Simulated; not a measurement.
# Localised basis functions on P3N5 (Imm2) (96 atoms), part 2 of 2

Wanted: errors and times of a linear-scaling basis for P3N5 (Imm2) (96 atoms). A setting counts as converged where the r.m.s. difference of forces stays under 1 % of the r.m.s. force.

Kohn-Sham DFT, PBE, PAW (set soft_2), plane waves.

So far. Step 3 (Support functions low): Forces differ from the reference by 1.4 meV/Å r.m.s., 0.14 % of their size, well within a tolerance of 1 %; the energy by -3.4 meV/atom. It took 86 s and 9 cycles; the reference's time can't be set against it, since the two runs asked for unlike analyses. Step 4 (Support functions medium): Forces differ from the reference by 1.4 meV/Å r.m.s., 0.14 % of their size, well within a tolerance of 1 %; the energy by -3.4 meV/atom.

### 6. Support functions medium, radius 3.24 Å

Level of this step: Kohn-Sham DFT, PBE, PAW (set soft_2), localised support functions (medium).

The radius confines each support function; a larger one gives more freedom and more work per atom.

input.yaml reads:

```yaml
crystal:
  lattice:
    - [7.8393, 0.0, 0.0]
    - [0.0, 12.8721, 0.0]
    - [0.0, 0.0, 8.8006]
  atoms:
    [... the 96 atom lines of step 2 ...]
kpoints:
  mp_grid: { grid: [2, 1, 2] }
hamiltonian:
  xc: pbe
scf:
  occupations: { method: gaussian, width: 0.05 }
  eigensolver: { kind: { support_functions: { accuracy: medium, radius: 3.24 } } }
  max_iter: 150
output:
  forces: true
  eigenvalues: true
```

Command:

```bash
> dft run input.yaml --threads 4 --pin off --max-ram 8192MiB --backend cpu --events-out ev --progress --plain --runs-dir out
```

Numbers of over 12 decimals in the logs are rounded to 6 here.

The program printed:

```text
[...]
Crystal: 96 atoms, lattice volume = 888.053 Å³
Basis set: ecut = 420 eV, 17309 PW (Γ), exchange–correlation on 120×180×128 points (8 copies of the dense FFT grid, shifted against one another)
Bands: 288, of which v1, the nominal top of the filled ones, is band 240 counted from 1 (239 counted from 0)
Symmetry: 1 space group operations
k-points: 4
[...]
SCF iter   1: F=—  HF=-50209.057756 eV  |F-HF|=—  |Δ(HF+E_count)|=         —  Δρ=1.50e-1  dr2=1.85e2  ethr=1.00e-1
[...]
SCF iter   9: F=—  HF=-50258.090840 eV  |F-HF|=—  |Δ(HF+E_count)|=   1.13e-2  Δρ=3.22e-5  dr2=7.84e-6  ethr=1.49e-8  κ⁻¹=1.6e-7(r=7)
SCF iter  10: F=-50258.099107 eV  HF=-50258.099107 eV  |F-HF|=1.89e-7  |Δ(HF+E_count)|=   8.27e-3  Δρ=9.88e-6  dr2=9.99e-7  ethr=1.63e-9
SCF 1 converged in 10 iterations: F = -50258.177965 eV  dr2 = 9.99e-7
[...]
SCF converged after 10 iterations
[...]
Free energy (F): -50258.177965 eV
[...]
Internal energy: -50258.177965 eV  (E = F + TS)
E sigma→0 (E₀):  -50258.177965 eV
Fermi energy:    11.470480 eV
[...]
Σ components = -50258.177965   (vs F -50258.177965, Δ=0.00e0)
--- Forces (eV/Å), atoms counted from 1 ---
  atom   1  P     -0.00052443    -1.14046539     1.85796438
  atom   2  P     -0.00085567     1.13991245     1.85901637
  atom   3  P     -0.00183381    -1.14044063     1.85762951
  atom   4  P     -0.00136181     1.14016832     1.85884664
[...]
atom  96  N      0.00158493     1.56484225    -1.52329783
  max |Σ_I F_I| component: 9.47e-3 eV/Å
--- Band table (eV) ---
[...]
```

The job ended after 90 s (4 threads of Arm Neoverse V1, shared host; peak memory 2.8 GiB; 5.6 min of CPU time).

Keys that differ from the reference: support_functions.accuracy = "medium", support_functions.radius = 3.24 and scf.max_iter = 150.

Forces differ from the reference by 1.6 meV/Å r.m.s., 0.16 % of their size, well within a tolerance of 1 %; the energy by -3.4 meV/atom. It took 90 s and 10 cycles; the reference's time can't be set against it, since the two runs asked for unlike analyses.

### 7. Support functions medium, radius 3.48 Å

The radius confines each support function; a larger one gives more freedom and more work per atom.

input.yaml, the sections that differ from step 6:

```yaml
scf:
  occupations: { method: gaussian, width: 0.05 }
  eigensolver: { kind: { support_functions: { accuracy: medium, radius: 3.48 } } }
  max_iter: 150
# crystal, kpoints, hamiltonian, output: as in step 6
```

The program printed:

```text
[...]
Crystal: 96 atoms, lattice volume = 888.053 Å³
Basis set: ecut = 420 eV, 17309 PW (Γ), exchange–correlation on 120×180×128 points (8 copies of the dense FFT grid, shifted against one another)
Bands: 288, of which v1, the nominal top of the filled ones, is band 240 counted from 1 (239 counted from 0)
Symmetry: 1 space group operations
k-points: 4
[...]
SCF iter   1: F=—  HF=-50216.311476 eV  |F-HF|=—  |Δ(HF+E_count)|=         —  Δρ=1.52e-1  dr2=1.88e2  ethr=1.00e-1
[...]
SCF iter   9: F=—  HF=-50258.129070 eV  |F-HF|=—  |Δ(HF+E_count)|=   6.69e-3  Δρ=3.65e-5  dr2=9.53e-6  ethr=1.58e-8  κ⁻¹=2.5e-7(r=7)
SCF iter  10: F=-50258.133876 eV  HF=-50258.133876 eV  |F-HF|=1.41e-8  |Δ(HF+E_count)|=   4.81e-3  Δρ=1.04e-5  dr2=1.23e-6  ethr=1.98e-9
SCF 1 converged in 10 iterations: F = -50258.178245 eV  dr2 = 1.23e-6
[...]
SCF converged after 10 iterations
[...]
Free energy (F): -50258.178245 eV
[...]
Internal energy: -50258.178245 eV  (E = F + TS)
E sigma→0 (E₀):  -50258.178245 eV
Fermi energy:    11.470376 eV
[...]
Σ components = -50258.178245   (vs F -50258.178245, Δ=0.00e0)
--- Forces (eV/Å), atoms counted from 1 ---
  atom   1  P     -0.00020647    -1.13946775     1.85913617
  atom   2  P     -0.00040428     1.13910578     1.85941522
  atom   3  P     -0.00145204    -1.13977227     1.85972582
  atom   4  P     -0.00139104     1.13956360     1.85907365
[...]
atom  96  N      0.00058670     1.56527114    -1.52353008
  max |Σ_I F_I| component: 4.70e-3 eV/Å
--- Band table (eV) ---
[...]
```

The job ended after 1.7 min (4 threads; peak memory 3.1 GiB; 6.5 min of CPU time).

Keys that differ from the reference: support_functions.accuracy = "medium", support_functions.radius = 3.48 and scf.max_iter = 150.

Forces differ from the reference by 1.3 meV/Å r.m.s., 0.13 % of their size, well within a tolerance of 1 %; the energy by -3.4 meV/atom. It took 1.7 min and 10 cycles; the reference's time can't be set against it, since the two runs asked for unlike analyses.

### 8. What each setting buys

Differences are against the plane-wave reference (Kohn-Sham DFT, PBE, PAW (set soft_2), plane waves), whose r.m.s. force component is 1.00 eV/Å. Energies are set beside the reference only for runs with its functional, potentials and electron count. Times are for 4 threads of Arm Neoverse V1, shared host. The reference's time includes the DOS, the stress and grids, which some other runs skip.

```csv
run,"Δ force, r.m.s. (meV/Å)",share of r.m.s. force (%),Δ energy (meV/atom),Δ gap (eV),cycles,time,host memory (GiB)
reference,-,-,-,-,7,61 s,5.3
support functions low,1.36,0.135,-3.41,-5.0e-4,9,86 s,2.9
support functions medium,1.36,0.135,-3.41,-2.0e-4,10,95 s,2.9
"support functions medium, radius 3.24 Å",1.62,0.162,-3.41,-3.0e-4,10,90 s,2.8
"support functions medium, radius 3.48 Å",1.28,0.127,-3.41,-1.0e-4,10,1.7 min,3.1
```

### 9. What the reference run shows

With the settings judged, the reference run is read for its physics.

Neighbours are counted within 2.17 Å (N-P).

Length of the force by element and coordination:

```csv
element,coordination,atoms,mean length of the force (eV/Å),spread,least,most
N,all,60,1.55,0.689,0.300,2.19
N,2,12,0.300,0,0.300,0.300
N,3,48,1.87,0.319,1.55,2.19
P,all,36,1.60,0.818,0.446,2.18
P,4,12,0.446,0,0.446,0.446
P,5,24,2.18,0,2.18,2.18
```

States in the cell by windows of 1 eV, zero at the Fermi level; the larger projections on atomic orbitals stand beside the total:

```csv
from (eV),to (eV),total,N p,P p,N s,P s
-14,-13,16.2,7.7,2.3,2.6,3.5
-13,-12,15.7,7.6,2.7,2.6,2.6
-12,-11,19.4,10.5,4.4,1.7,2.6
-11,-10,18.1,10.7,5.7,1.0,0.4
-10,-9,27.6,16.3,8.4,1.4,1.3
-9,-8,35.1,21.2,10.6,1.7,1.2
-8,-7,25.3,15.8,7.0,1.4,0.6
-7,-6,29.0,20.5,5.4,2.4,0.1
-6,-5,34.7,26.3,3.8,3.2,0.2
-5,-4,45.1,37.8,2.4,2.7,0.4
-4,-3,44.4,39.8,1.3,1.3,0.2
-3,-2,32.8,30.3,0.7,0.6,0.1
-2,-1,11.3,10.8,0.1,0.1,0.0
-1,1,0.0,0.0,0.0,0.0,0.0
1,2,12.0,3.8,3.7,0.5,2.4
2,3,22.0,5.5,6.4,1.7,5.0
3,4,22.8,5.1,8.0,2.7,3.6
4,5,28.6,4.6,10.8,4.7,2.9
```

The curve was stored every 0.100 eV, coarse against its broadening of 0.08 eV, so these counts are rough.

Between -23 and -14 eV lie 125 more states.

The levels nearest the highest filled one (over half full), pooled over k-points and spins:

```csv
level less the highest filled one (eV),occupation
-0.230,2
-0.230,2
-0.230,2
-0.0506,2
-0.0506,2
0,2
2.33,0
2.33,0
2.53,0
2.53,0
2.53,0
2.53,0
```

Valence density in the bc plane at fractional x = 0.000, with atoms of P and N within 0.2 Å of it. It is the smooth field of the valence electrons, not physical close to the nuclei.

Ten even steps from '0' (0.0 e/Å³) to '9' (3.7 e/Å³), each cell a mean:
```
015995100000000038961000000000389831
125884100000000013420000000000268732
023331000000000000000000010000023321
011100000011100000000000111000001110
010000000110010000000000001000000010
110000001110011000000011001100000001
000000023321110000000011113331000000
000000278731100000000000125884100000
000000389820000000000000015996100000
000000257510000001210000002663100000
001121122100000024531000001221112100
003663100000000038961000000001257510
015995100000000038961000000000289831
125884100000000013420000000000268732
023331000000000000000000000000023321
011100000011100000000000111000000110
010000000110010000000000001000000011
110000001110011000000011001100000001
000000123321110000000011113431000000
000000268731100000000000125884100000
000000389821000000000000015996100000
000000257510000001210000003663100000
000121122100000024531000001221112100
003663100000000038961000000001257510
```
Columns run along b (12.9 Å), rows up along c (8.8 Å). Atoms in or near the plane, at fractional coordinates: P at (0.32, 0.27), P at (0.68, 0.27), P at (0.00, 0.34), N at (0.90, 0.46), N at (0.10, 0.46), N at (0.50, 0.49), N at (0.23, 0.14), N at (0.77, 0.14), P at (0.32, 0.77), P at (0.68, 0.77), P at (0.00, 0.84), N at (0.90, 0.96), N at (0.10, 0.96), N at (0.50, 0.99) and more.

Electrostatic potential energy in the bc plane at fractional x = 0.000, with atoms of P and N within 0.2 Å of it. With pseudopotentials it is smooth inside the atoms' cores, unlike the true potential.

Ten even steps from '0' (-60 eV) to '9' (15 eV), each cell a mean:
```
885004899999999972149999999999720278
565226999999999997689999999999841365
036779999988889999999998889999987751
016899999864478999999985447899999840
037999999720048999999962004899999851
578999998610038999999861003899999986
899999987641258999999974125779999998
999999842476789999999987676226999999
999999720289999999999999995104999999
999999853599999998889999997436999999
999888888999999985479999999888888999
997436889999999972048999999998853589
885005899999999972149999999999720278
565226999999999997689999999999841366
036779999988889999999998889999987751
016899999864478999999986447899999840
037999999720048999999962004899999851
578999999610038999999861003899999986
899999987641268999999974125779999998
999999842476789999999987676226999999
999999720289999999999999985104999999
999999853599999998889999997436999999
999888888999999985479999999888888999
997436889999999971048999999998853589
```
Columns run along b (12.9 Å; values clipped at the 3rd and 97th percentile), rows up along c (8.8 Å). Atoms in or near the plane, at fractional coordinates: P at (0.32, 0.27), P at (0.68, 0.27), P at (0.00, 0.34), N at (0.90, 0.46), N at (0.10, 0.46), N at (0.50, 0.49), N at (0.23, 0.14), N at (0.77, 0.14), P at (0.32, 0.77), P at (0.68, 0.77), P at (0.00, 0.84), N at (0.90, 0.96), N at (0.10, 0.96), N at (0.50, 0.99) and more.

### 10. Local order

These statistics describe the geometry on which the runs were made.

Density 3.66 g/cm³, 9.251 Å³ an atom.

g(r), total and by pair (bins of 0.1 Å):

```csv
r (Å),total,N-N,N-P,P-P
1.45,0.00,0.00,0.00,0.00
1.55,1.48,0.00,3.17,0.00
1.65,2.62,0.00,5.60,0.00
1.75,4.81,0.00,10.30,0.00
1.85,0.00,0.00,0.00,0.00
1.95,0.00,0.00,0.00,0.00
2.05,0.00,0.00,0.00,0.00
2.15,0.00,0.00,0.00,0.00
2.25,0.74,1.90,0.00,0.00
2.35,0.00,0.00,0.00,0.00
2.45,0.00,0.00,0.00,0.00
2.55,0.00,0.00,0.00,0.00
2.65,5.56,12.20,0.00,5.70
2.75,0.00,0.00,0.00,0.00
2.85,0.00,0.00,0.00,0.00
2.95,0.00,0.00,0.00,0.00
3.05,1.96,0.00,2.52,5.54
3.15,2.26,1.93,1.61,5.36
3.25,0.71,0.91,0.76,0.00
3.35,0.99,1.70,0.69,0.00
3.45,1.25,1.61,1.32,0.00
3.55,0.00,0.00,0.00,0.00
3.65,0.84,0.00,1.79,0.00
3.75,1.30,1.32,1.67,0.00
3.85,0.24,0.00,0.52,0.00
3.95,1.19,0.00,1.53,3.40
4.05,1.12,0.00,2.40,0.00
4.15,1.49,1.08,1.82,1.50
4.25,0.81,0.00,1.74,0.00
4.35,1.18,0.00,2.52,0.00
4.45,1.12,1.20,0.78,2.01
4.55,2.32,5.94,0.00,0.00
4.65,0.59,0.43,0.72,0.60
4.75,0.66,0.84,0.70,0.00
4.85,0.95,0.81,0.00,4.50
4.95,0.60,0.76,0.00,2.16
5.05,0.43,1.10,0.00,0.00
5.15,1.95,2.50,1.17,2.99
5.25,1.21,1.55,0.85,1.44
5.35,1.15,0.65,1.09,2.73
5.45,0.86,0.00,1.83,0.00
5.55,0.72,0.00,1.28,0.84
5.65,1.27,1.18,1.72,0.00
5.75,0.78,1.71,0.24,0.00
```

Bonds by pair of elements; cutoffs follow the first minimum of g(r), held within bounds set by covalent radii, and pairs that aren't listed don't count as bonded:

```csv
pair A-B,cutoff (Å),bonds,mean length (Å),spread (Å),shortest (Å),B about A,A about B
N-P,2.17,168,1.70,0.063,1.58,2.8,4.67
```

How many atoms have how many bonded neighbours:

```csv
element,mean,2,3,4,5
N,2.8,12,48,0,0
P,4.67,0,0,12,24
```

Rings of the network by King's shortest-path rule, up to 12 atoms, one path for each pair of neighbours; H, halogens, alkali and alkaline-earth atoms are left out, and the last column divides by all other atoms, bonded or not:

```csv
ring size (atoms),rings,per network atom
4,24,0.25
6,72,0.75
8,56,0.583
10,12,0.125
```

For some of the pairs, g(r) has its first main peak near 2.64 Å (N-N) and 1.70 Å (N-P). Counting bonds as in the table, 80 % of N atoms have 3 and 67 % of P atoms have 5 bonded neighbours. Rings of 6 atoms are the most common (44 % of those counted); sizes run from 4 to 10.

Local excerpt of 9 atoms (numbers count through the whole input) about N44, which has 2 bonded neighbours where the commonest count for N is 3; x, y, z are measured from there.

```csv
atom,x,y,z,distance (Å),bonds,Fx,Fy,Fz (eV/Å)
N44,0.00,0.00,0.00,0.00,2,0.00,0.00,0.30
P22,-1.31,0.00,0.90,1.59,4,0.00,0.00,0.45
P54,1.31,0.00,0.90,1.59,4,0.00,0.00,0.45
N12,-2.61,0.00,0.00,2.61,2,0.00,0.00,0.30
N76,2.61,0.00,0.00,2.61,2,0.00,0.00,0.30
N23,-1.31,-1.35,1.93,2.69,3,0.00,1.38,-0.71
N24,-1.31,1.35,1.93,2.69,3,0.00,-1.38,-0.71
N55,1.31,-1.35,1.93,2.69,3,0.00,1.38,-0.71
N56,1.31,1.35,1.93,2.69,3,0.00,-1.38,-0.71
```

The column of bonds counts only the pairs N-P within 2.17 Å; other neighbours, such as metal atoms beside each other in a compound, aren't counted, and periodic images can show an atom twice.

### 11. Outcome

```
free energy per atom                             : -523.5193 eV/atom
density                                          : 3.656 g/cm³
pressure                                         : 7.292 GPa
r.m.s. force component                           : 1.003 eV/Å
gap (highest filled to lowest empty level) : 2.333 eV
wall time of the 5 DFT runs                      : 7.3 min
```

In words: Against plane waves at 420 eV, the forces differ by 1.4 meV/Å (0.14 %) with support functions medium. At 96 atoms the fastest of the runs at a preset level, support functions low, takes roughly 1.4 times the time of plane waves (whose run also made extra analyses, so the like-for-like ratio is larger), in 9 SCF cycles against 7. Differences between support functions and plane waves include what basis error the plane-wave run still has. As the radius goes from 3.24 to 3.48 Å, the force difference goes from 1.6 to 1.3 meV/Å, and the time from 90 s to 1.7 min.

The highest filled and lowest empty levels differ by 2.33 eV on the run's k-points; the mesh holds the band edges only if they fold onto it, so the gap at this level can be narrower or closed, while semilocal functionals tend to narrow gaps against experiment. Counting bonds as in the table, 80 % of N atoms have 3 and 67 % of P atoms have 5 bonded neighbours.

Caveats: The geometry starts from published positions and isn't relaxed at this level: its force components are 1.0 eV/Å r.m.s. The stress is far from hydrostatic: its diagonal is 9.2, 8.6, 4.0 GPa, compression counted positive. The pressure of 7.3 GPa belongs to a cell and atoms that aren't relaxed at this level.

[Logs are printed without paths, hosts, clocks, repeated set-up lines and the standing remarks that a program may print on its own settings, such as how far it seeks lower states.]

[Hosts, paths, dates, database ids (printed as entryN), source tags and the programs' standing remarks are cut or masked in the printed files.]
